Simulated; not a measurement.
**BaTiO3: band edges, effective masses and transport**

Aim: where do the bands of BaTiO3 have their extrema, how heavy are electrons and holes, and what Seebeck coefficient follows?

Method: DFT PBEsol, scalar-relativistic, plane waves, PAW; PAW set soft_1.

## 1. The starting structure

Symmetry: Pm-3m, No. 221, cubic system. Conventional cell: a = 4.006 Å, b = 4.006 Å, c = 4.006 Å, α = 90.00°, β = 90.00°, γ = 90.00°. Nearest to Ba lie 12 O at 2.83 Å. Ti has 6 O at 2.00 Å nearest. Nearest to O lie 2 Ti at 2.00 Å and 4 Ba at 2.83 Å. Farther neighbours and most contacts between anions are not listed.

## 2. A first look on a coarse mesh

A coarse mesh with broad smearing shows cheaply whether there is a gap and how far the cell is from rest. The later settings follow from it.

input.yaml

```yaml
crystal:
  lattice:
    - [4.006, 0.0, 0.0]
    - [0.0, 4.006, 0.0]
    - [0.0, 0.0, 4.006]
  atoms:
    - { symbol: Ba, position: [0.5, 0.5, 0.5] }
    - { symbol: Ti, position: [0.0, 0.0, 0.0] }
    - { symbol: O, position: [0.5, 0.0, 0.0] }
    - { symbol: O, position: [0.0, 0.5, 0.0] }
    - { symbol: O, position: [0.0, 0.0, 0.5] }
kpoints:
  mp_grid: { grid: [4, 4, 4] }
hamiltonian:
  xc: pbesol
  pseudopotentials: { kind: paw, paw: { folder: soft_1 }, xc_functional: pbe }
scf:
  occupations: { method: gaussian, width: 0.1 }
output:
  forces: true
  stress: true
  eigenvalues: true
basis:
  ecutwfc: 600.0
```

Command:

```bash
> dft run input.yaml --threads 4 --pin off --max-ram 10240MiB --backend cpu --events-out ev --progress --plain --runs-dir out
```

Numbers of over 12 decimals in the logs are rounded to 6 here.

What it wrote:

```text
Engine: dft, aarch64-unknown-linux-gnu
Pseudopotentials: kind: paw
Pseudopotential: Ba, paw, valence charge 10, recommended cutoff 420 eV (normal), soft_1/Ba.paw
Pseudopotential: Ti, paw, valence charge 12, recommended cutoff 420 eV (normal), soft_1/Ti.paw
Pseudopotential: O, paw, valence charge 6, recommended cutoff 420 eV (normal), soft_1/O.paw
Functional definition: PBEsol
  exchange = pbesol_x
  correlation = pbesol_c
Crystal: 5 atoms, lattice volume = 64.288 Å³
Basis set: ecut = 600 eV, 2109 PW (Γ), exchange–correlation on 72×72×72 points (8 copies of the dense FFT grid, shifted against one another)
Bands: 25, of which v1, the nominal top of the filled ones, is band 20 counted from 1 (19 counted from 0)
Symmetry: 48 space group operations
Space group: Pm-3m (ITA 221), of the structure as read, at distance tolerance 4.0e-5 Å
k-points: 10 of 64
Non-local potential: Ba, projectors of the file, l = 0: 3, l = 1: 2, l = 2: 2, l = 3: 2
Non-local potential: Ti, projectors of the file, l = 0: 3, l = 1: 2, l = 2: 3, l = 3: 1
Non-local potential: O, projectors of the file, l = 0: 2, l = 1: 2, l = 2: 1
PAW form: soft (Blöchl's): semilocal exchange-correlation on the pseudo side does not see the compensation charge
PAW frozen core: Ba, regenerated for the run's functional, and the local potential with it (the file was generated under x = pbe(κ = 0.804, μ = 0.219515), c = pbe(β = 0.066725))
PAW frozen core: Ti, regenerated for the run's functional, and the local potential with it (the file was generated under x = pbe(κ = 0.804, μ = 0.219515), c = pbe(β = 0.066725))
PAW frozen core: O, regenerated for the run's functional, and the local potential with it (the file was generated under x = pbe(κ = 0.804, μ = 0.219515), c = pbe(β = 0.066725))
PAW one-centre angular grid: Ba, 194 points (default); XC on 64 Gauss nodes
PAW one-centre angular grid: Ti, 590 points (default); XC on 64 Gauss nodes
PAW one-centre angular grid: O, 110 points (default); XC on 64 Gauss nodes
Initial density: superposition of atomic densities (chi_scale 0.1, normalization cell, long waves kept (reshape's long-wave potential 0.00 eV rms))
Initial wavefunctions: pseudopotential atomic-orbital guess
Functional: x = pbesol(κ = 0.804, μ = 0.123457), c = pbesol(β = 0.046)
SCF iter   1: F=—  HF=-10028.095578 eV  |F-HF|=—  |Δ(HF+E_count)|=         —  Δρ=5.77e-2  dr2=2.26e0  ethr=3.10e-3  ⟨swp⟩=6.6  Hψ=1167  notcnv=0
preconditioner: auto → Resta (q_TF=auto, 2.521 Å⁻¹)  ε∞=5.9  [insulator: Δε(μ)=2.147 eV  Ē_g=11.477 eV  σ=0.100 eV  W_gap=1.00  n_scr=18 (ndim 8)  ℏωp=25.4 eV  f_vac=0.000  D(μ)=0.00/eV (n_scr^D=0)  ε∞_Penn≈5.9]
SCF iter   2: F=—  HF=-10027.707876 eV  |F-HF|=—  |Δ(HF+E_count)|=   3.88e-1  Δρ=2.63e-2  dr2=6.94e-1  ethr=3.10e-3  ⟨swp⟩=2.4  Hψ=452  notcnv=0  defer=10
SCF iter   3: F=—  HF=-10027.608719 eV  |F-HF|=—  |Δ(HF+E_count)|=   9.92e-2  Δρ=8.07e-3  dr2=6.74e-2  ethr=1.73e-3  ⟨swp⟩=2.4  Hψ=417  notcnv=0  defer=10
SCF iter   4: F=—  HF=-10027.595607 eV  |F-HF|=—  |Δ(HF+E_count)|=   1.31e-2  Δρ=1.92e-3  dr2=1.83e-3  ethr=1.69e-4  ⟨swp⟩=2.0  Hψ=441  notcnv=0  defer=10
SCF iter   5: F=—  HF=-10027.596114 eV  |F-HF|=—  |Δ(HF+E_count)|=   5.07e-4  Δρ=4.14e-4  dr2=1.01e-4  ethr=4.57e-6  ⟨swp⟩=2.9  Hψ=506  notcnv=0  defer=10
SCF iter   6: F=—  HF=-10027.596120 eV  |F-HF|=—  |Δ(HF+E_count)|=   6.59e-6  Δρ=7.59e-5  dr2=3.66e-6  ethr=2.52e-7  ⟨swp⟩=2.4  Hψ=390  notcnv=0  defer=10
SCF iter   7: F=—  HF=-10027.596082 eV  |F-HF|=—  |Δ(HF+E_count)|=   3.80e-5  Δρ=1.50e-5  dr2=1.29e-7  ethr=9.16e-9  ⟨swp⟩=2.7  Hψ=448  notcnv=0  defer=10
SCF iter   8: F=-10027.596082 eV  HF=-10027.596082 eV  |F-HF|=6.51e-10  |Δ(HF+E_count)|=   3.51e-8  Δρ=1.84e-6  dr2=2.70e-9  ethr=2.50e-10  ⟨swp⟩=9.3  Hψ=1079  notcnv=0
SCF 1 converged in 8 iterations: F = -10027.596082 eV  dr2 = 2.70e-9
  greatest PAW one-centre occupation: 0.998 electrons in one spin orbital (limit 2), on the Ti atom at site 1 (counted from 0), in its partial waves of l = 0
SCF converged after 8 iterations
Free energy (F): -10027.596082 eV
Harris-Foulkes:  -10027.596082 eV  (|F-HF|=6.51e-10)
Internal energy: -10027.596082 eV  (E = F + TS)
E sigma→0 (E₀):  -10027.596082 eV
Fermi energy:    10.965272 eV
--- Per-component energies (eV) ---
  E_band       = -146.971471
  E_kinetic    = 942.431323
  E_local      = -2172.022109  (includes V_loc(G=0)·N_el)
  E_nonlocal   = 310.549729
  E_hartree    = 830.902343
  E_xc         = -526.771789
  E_vxc        = -549.203052  (∫ρ·V_xc dr)
  E_paw        = -6594.676615  (= ΣΔE_a)
  E_vpaw       = -340.530938  (= ΣTr[D̂ρ^β])
  E_aug_tail   = 0.000554  (compensation charges beyond the density's cutoff)
  E_ewald      = -2818.406203
  E_core_change = 0.396686  (= ΣΔE_core)
  E_smearing   = -0.000000  (= −TS)
  E_closure    = 0.000000  (closes the sum)
  Σ components = -10027.596082   (vs F -10027.596082, Δ=0.00e0)
--- Forces (eV/Å), atoms counted from 1 ---
  atom   1  Ba     0.00000000     0.00000000     0.00000000
  atom   2  Ti    -0.00000000    -0.00000000    -0.00000000
  atom   3  O      0.00000000    -0.00000000     0.00000000
  atom   4  O      0.00000000    -0.00000000    -0.00000000
  atom   5  O      0.00000000    -0.00000000    -0.00000000
  max |Σ_I F_I| component: 9.86e-30 eV/Å
--- Stress (GPa, compression-positive) ---
       -4.560447       0.000000       0.000000
        0.000000      -4.560447      -0.000000
        0.000000      -0.000000      -4.560447
  P = ⅓ Tr σ = -4.5604 GPa (-45.604 kbar)
--- Band table (eV; the first three rows and the last of 10) ---
  k-point 0: bands = [... 16 lower, 8.9701, 9.9904, 9.9904, 9.9904, 11.8384, 11.8384, 11.8384, 14.0600, ... 1 higher]
  k-point 1: bands = [... 16 lower, 8.5492, 8.8805, 9.6571, 9.6571, 11.9029, 12.8103, 12.8103, 14.0627, ... 1 higher]
  k-point 2: bands = [... 16 lower, 8.2576, 8.2576, 9.4159, 9.4159, 11.9701, 13.5982, 13.5982, 14.0650, ... 1 higher]
  k-point 9: bands = [... 16 lower, 7.7364, 10.0920, 10.0920, 10.0920, 14.2817, 14.2817, 14.2817, 16.8273, ... 1 higher]
```

It took 1.4 s on 4 threads of Arm Neoverse N1, shared host; peak memory 0.4 GiB; 4.4 s of CPU time.

A gap read on the k-mesh alone can miss the band edges.

Numbers from this step:

```
free energy                         : -10027.5961 eV
pressure                            : -4.560 GPa
energy per atom                     : -2005.5192 eV
volume per atom                     : 12.86 Å³/atom
VBM k                               : -0.5, -0.5, -0.5
CBM k                               : 0, 0, 0
gap on the ground-state mesh        : 1.746 eV
direct gap on the ground-state mesh : 1.848 eV
```

The cell starts stretched (-4.6 GPa), and the mesh shows a gap of 1.75 eV.

## 3. Relaxation

Band edges move by tens of meV for each per cent of volume, so cell and ions are relaxed before anything is read from the bands.

input.yaml, the sections that differ from step 2:

```yaml
kpoints:
  mp_grid: { grid: [6, 6, 6] }
scf:
  occupations: { method: gaussian, width: 0.02 }
relax:
  adjacent_minimum: "off"
  f_tol: 0.005
  max_steps: 80
  cell: { stress_tol: 0.05 }
# crystal, hamiltonian, output, basis: as in step 2
```

What it wrote:

```text
[...]
Crystal: 5 atoms, lattice volume = 64.288 Å³
Basis set: ecut = 600 eV, 2109 PW (Γ), exchange–correlation on 72×72×72 points (8 copies of the dense FFT grid, shifted against one another)
Bands: 25, of which v1, the nominal top of the filled ones, is band 20 counted from 1 (19 counted from 0)
Symmetry: 48 space group operations
[...]
k-points: 20 of 216
[...]
SCF iter   1: F=—  HF=-10028.108340 eV  |F-HF|=—  |Δ(HF+E_count)|=         —  Δρ=5.77e-2  dr2=2.25e0  ethr=3.10e-3  ⟨swp⟩=7.7  Hψ=2511  notcnv=0
[...]
SCF iter   8: F=-10027.612470 eV  HF=-10027.612470 eV  |F-HF|=7.40e-10  |Δ(HF+E_count)|=   3.66e-8  Δρ=1.79e-6  dr2=2.55e-9  ethr=2.50e-10  ⟨swp⟩=9.9  Hψ=2143  notcnv=0
SCF 1 converged in 8 iterations: F = -10027.612470 eV  dr2 = 2.55e-9
[...]
relax step   1: F+E_penalty+E_count = -10027.61247013 eV  Δ(F+E_penalty+E_count) = +0.000e0 eV  max|allowed force component| = 1.120e-29 eV/Å  Δτ_max = 0.0000 Å  P = -4.601 GPa  Ω = 64.288 Å³  (8 SCF iters, dr2 threshold 1.00e-7 eV, accepted)
Crystal: 5 atoms, lattice volume = 62.465 Å³
Basis set: ecut = 600 eV, 2103 PW (Γ), exchange–correlation on 72×72×72 points (8 copies of the dense FFT grid, shifted against one another)
[...]
iter 1 solved again at ethr=1.53e-5 eV; its pass at ethr=3.10e-3 eV (dr2=6.11e-3 eV) is discarded
[...]
SCF iter   6: F=-10027.637836 eV  HF=-10027.637836 eV  |F-HF|=1.64e-9  |Δ(HF+E_count)|=   1.22e-9  Δρ=2.30e-6  dr2=2.83e-9  ethr=1.67e-10  ⟨swp⟩=2.0  Hψ=1507  notcnv=0
SCF 2 converged in 6 iterations: F = -10027.637836 eV  dr2 = 2.83e-9
relax step   2: F+E_penalty+E_count = -10027.63783644 eV  Δ(F+E_penalty+E_count) = -2.537e-2 eV  max|allowed force component| = 2.104e-30 eV/Å  Δτ_max = 0.0000 Å  P = +0.299 GPa  Ω = 62.465 Å³  energy of the carried Pulay correction = +1.382e-4 eV  (6 SCF iters, dr2 threshold 5.00e-7 eV, accepted)
Crystal: 5 atoms, lattice volume = 62.573 Å³
[...]
SCF iter   6: F=-10027.637924 eV  HF=-10027.637924 eV  |F-HF|=0.00e0  |Δ(HF+E_count)|=  1.82e-12  Δρ=1.08e-7  dr2=6.51e-12  ethr=1.00e-12  ⟨swp⟩=1.0  Hψ=1387  notcnv=0
SCF 3 converged in 6 iterations: F = -10027.637924 eV  dr2 = 6.51e-12
relax step   3: F+E_penalty+E_count = -10027.63792391 eV  Δ(F+E_penalty+E_count) = -8.747e-5 eV  max|allowed force component| = 2.114e-29 eV/Å  Δτ_max = 0.0000 Å  P = -0.015 GPa  Ω = 62.573 Å³  energy of the carried Pulay correction = +1.299e-4 eV  (6 SCF iters, dr2 threshold 2.23e-7 eV, accepted)
Basis set: ecut = 600 eV, 2103 PW (Γ), exchange–correlation on 64×64×64 points (8 copies of the dense FFT grid, shifted against one another)
[...]
SCF iter   8: F=-10027.637813 eV  HF=-10027.637813 eV  |F-HF|=1.82e-12  |Δ(HF+E_count)|=  1.82e-12  Δρ=6.34e-9  dr2=1.00e-14  ethr=1.00e-12  ⟨swp⟩=1.2  Hψ=1085  notcnv=0
SCF 4 converged in 8 iterations: F = -10027.637813 eV  dr2 = 1.00e-14
relax step   4: F+E_penalty+E_count = -10027.63781266 eV  Δ(F+E_penalty+E_count) = +1.112e-4 eV  max|allowed force component| = 1.846e-29 eV/Å  Δτ_max = 0.0000 Å  P = -0.016 GPa  Ω = 62.573 Å³  stress off target by 1.60e-2 GPa  SCF on the basis re-selected at this cell (its energy is not comparable with the rows above)  (8 SCF iters)
basis re-selected at this cell: Δ(F+E_penalty+E_count) = +1.112e-4 eV, ΔP = -0.001 GPa vs the last step (what re-selecting the basis moved, of the pressure what is left beyond the Pulay correction that the steps carried, after the strain that the cell walked since its last selection, with what the two solves' SCF thresholds leave and, on support functions, any second-order correction that the steps lacked; it is no measure of the basis error at this ecutwfc). The dense FFT grid was sized anew with the basis: this SCF ran on 32×32×32 points, the steps before it on 36×36×36, so part of this shift can come from that change (see relax.cell in the input reference). [rest of the remark cut]
SCF converged after 8 iterations
Free energy (F): -10027.637813 eV
[...]
Internal energy: -10027.637813 eV  (E = F + TS)
E sigma→0 (E₀):  -10027.637813 eV
Fermi energy:    11.381725 eV
[...]
--- Stress (GPa, compression-positive) ---
       -0.016007      -0.000000       0.000000
       -0.000000      -0.016007       0.000000
        0.000000       0.000000      -0.016007
  P = ⅓ Tr σ = -0.0160 GPa (-0.160 kbar)
--- Band table (eV; the first three rows and the last of 20) ---
  k-point 0: bands = [... 16 lower, 9.3052, 10.4012, 10.4012, 10.4012, 12.2915, 12.2915, 12.2915, 14.6518, ... 1 higher]
  k-point 1: bands = [... 16 lower, 9.0741, 9.7497, 10.2067, 10.2067, 12.3257, 12.8403, 12.8403, 14.6545, ... 1 higher]
  k-point 2: bands = [... 16 lower, 8.6980, 8.8605, 9.9214, 9.9214, 12.3964, 13.7309, 13.7309, 14.6578, ... 1 higher]
  k-point 19: bands = [... 16 lower, 8.1413, 10.4719, 10.4719, 10.4719, 14.8522, 14.8522, 14.8522, 17.3403, ... 1 higher]
--- Relaxed structure (3 steps of the walk, 3 accepted, 1 SCFs on fresh bases) ---
  F+E_penalty+E_count = -10027.63781266 eV   max|allowed force component| = 1.846e-29 eV/Å   (the final SCF, on the basis selected at the relaxed cell)
  cell:  # Å, volume = 62.5733 Å³
    - [3.970054, 0, 0]
    - [0, 3.970054, 0.0]
    - [0, 0.0, 3.970054]
  atoms:
    - { symbol: Ba, position: [0.500000, 0.500000, 0.500000] }
    - { symbol: Ti, position: [0, 0, 0] }
    - { symbol: O, position: [0.500000, 0, 0] }
    - { symbol: O, position: [0, 0.500000, 0] }
    - { symbol: O, position: [0, 0, 0.500000] }
```

The job ended after 7.5 s (4 threads; peak memory 0.46 GiB).

Relaxation path:

```csv
step,energy less that of the first step (eV),largest force component (eV/Å),pressure (GPa),volume (Å³)
1,0.0000,0.0000,-4.60,64.29
2,-0.0254,0.0000,0.30,62.47
3,-0.0255,0.0000,-0.01,62.57
4*,-0.0253,0.0000,-0.02,62.57
```

Relaxation steps marked * repeat the geometry before them on a plane-wave basis chosen anew for their cell, so energy and pressure can jump there.

Forces are held to the 48 operations that the run works with; a distortion that breaks them can't arise in this run.

```csv
"conventional cell, symmetrised",before,after,change
a (Å),4.006,3.970,-0.9 %
b (Å),4.006,3.970,-0.9 %
c (Å),4.006,3.970,-0.9 %
volume (Å³/atom),12.86,12.51,-2.7 %
```

Numbers from this step:

| Item | Value |
| --- | --- |
| free energy | -10027.6378 eV |
| pressure | -0.01601 GPa |
| energy per atom | -2005.5276 eV |
| volume per atom | 12.51 Å³/atom |
| gap on the ground-state mesh | 1.820 eV |
| direct gap on the ground-state mesh | 1.890 eV |

The relaxation ends with a pressure of -0.02 GPa.

## 4. Tighter thresholds

The runs that follow take small differences, which need a base closer to rest than an ordinary relaxation gives.

input.yaml, the sections that differ from step 3:

```yaml
crystal:
  lattice:
    - [3.9700537173, 0.0, 0.0]
    - [0.0, 3.9700537173, 0.0]
    - [0.0, 0.0, 3.9700537173]
  atoms:
    - { symbol: Ba, position: [0.5, 0.5, 0.5] }
    - { symbol: Ti, position: [0.0, 0.0, 0.0] }
    - { symbol: O, position: [0.5, 0.0, 0.0] }
    - { symbol: O, position: [0.0, 0.5, 0.0] }
    - { symbol: O, position: [0.0, 0.0, 0.5] }
scf:
  occupations: { method: fixed }
relax:
  adjacent_minimum: "off"
  f_tol: 0.001
  max_steps: 60
  cell: { stress_tol: 0.01 }
# kpoints, hamiltonian, output, basis: as in step 3
```

What it wrote:

```text
[...]
Crystal: 5 atoms, lattice volume = 62.573 Å³
Basis set: ecut = 600 eV, 2103 PW (Γ), exchange–correlation on 64×64×64 points (8 copies of the dense FFT grid, shifted against one another)
Bands: 25, of which v1, the nominal top of the filled ones, is band 20 counted from 1 (19 counted from 0)
Symmetry: 48 space group operations
[...]
k-points: 20 of 216
[...]
--- Relaxed structure (2 steps of the walk, 2 accepted, 1 SCFs on fresh bases) ---
[...]
cell:  # Å, volume = 62.5675 Å³
    - [3.969930, 0, 0.0]
    - [0, 3.969930, 0.0]
    - [0.0, 0.0, 3.969930]
  atoms:
    - { symbol: Ba, position: [0.5, 0.5, 0.5] }
    - { symbol: Ti, position: [0, 0, 0] }
    - { symbol: O, position: [0.5, 0, 0] }
    - { symbol: O, position: [0, 0.5, 0] }
    - { symbol: O, position: [0, 0, 0.5] }
[key lines of the parts left out:]
SCF converged after 8 iterations
Free energy (F): -10027.637813 eV
Fermi energy:    10.473272 eV
P = ⅓ Tr σ = 0.0008 GPa (0.008 kbar)
```

The job ended after 5.2 s (4 threads; peak memory 0.44 GiB).

Little changed from the start: no atom moved by 0.005 Å and no cell edge by 0.1 %.

This step gave:

```
pressure : 7.92e-4 GPa
```

[end of part 1 of 2]

[Launcher and loader lines and one remark on files are left out of these logs.]

[Logs are printed without paths, hosts, clocks, repeated set-up lines and the standing remarks that a program may print on its own settings, such as how far it seeks lower states.]

[Hosts, paths, dates, database ids (printed as entryN), source tags and the programs' standing remarks are cut or masked in the printed files.]
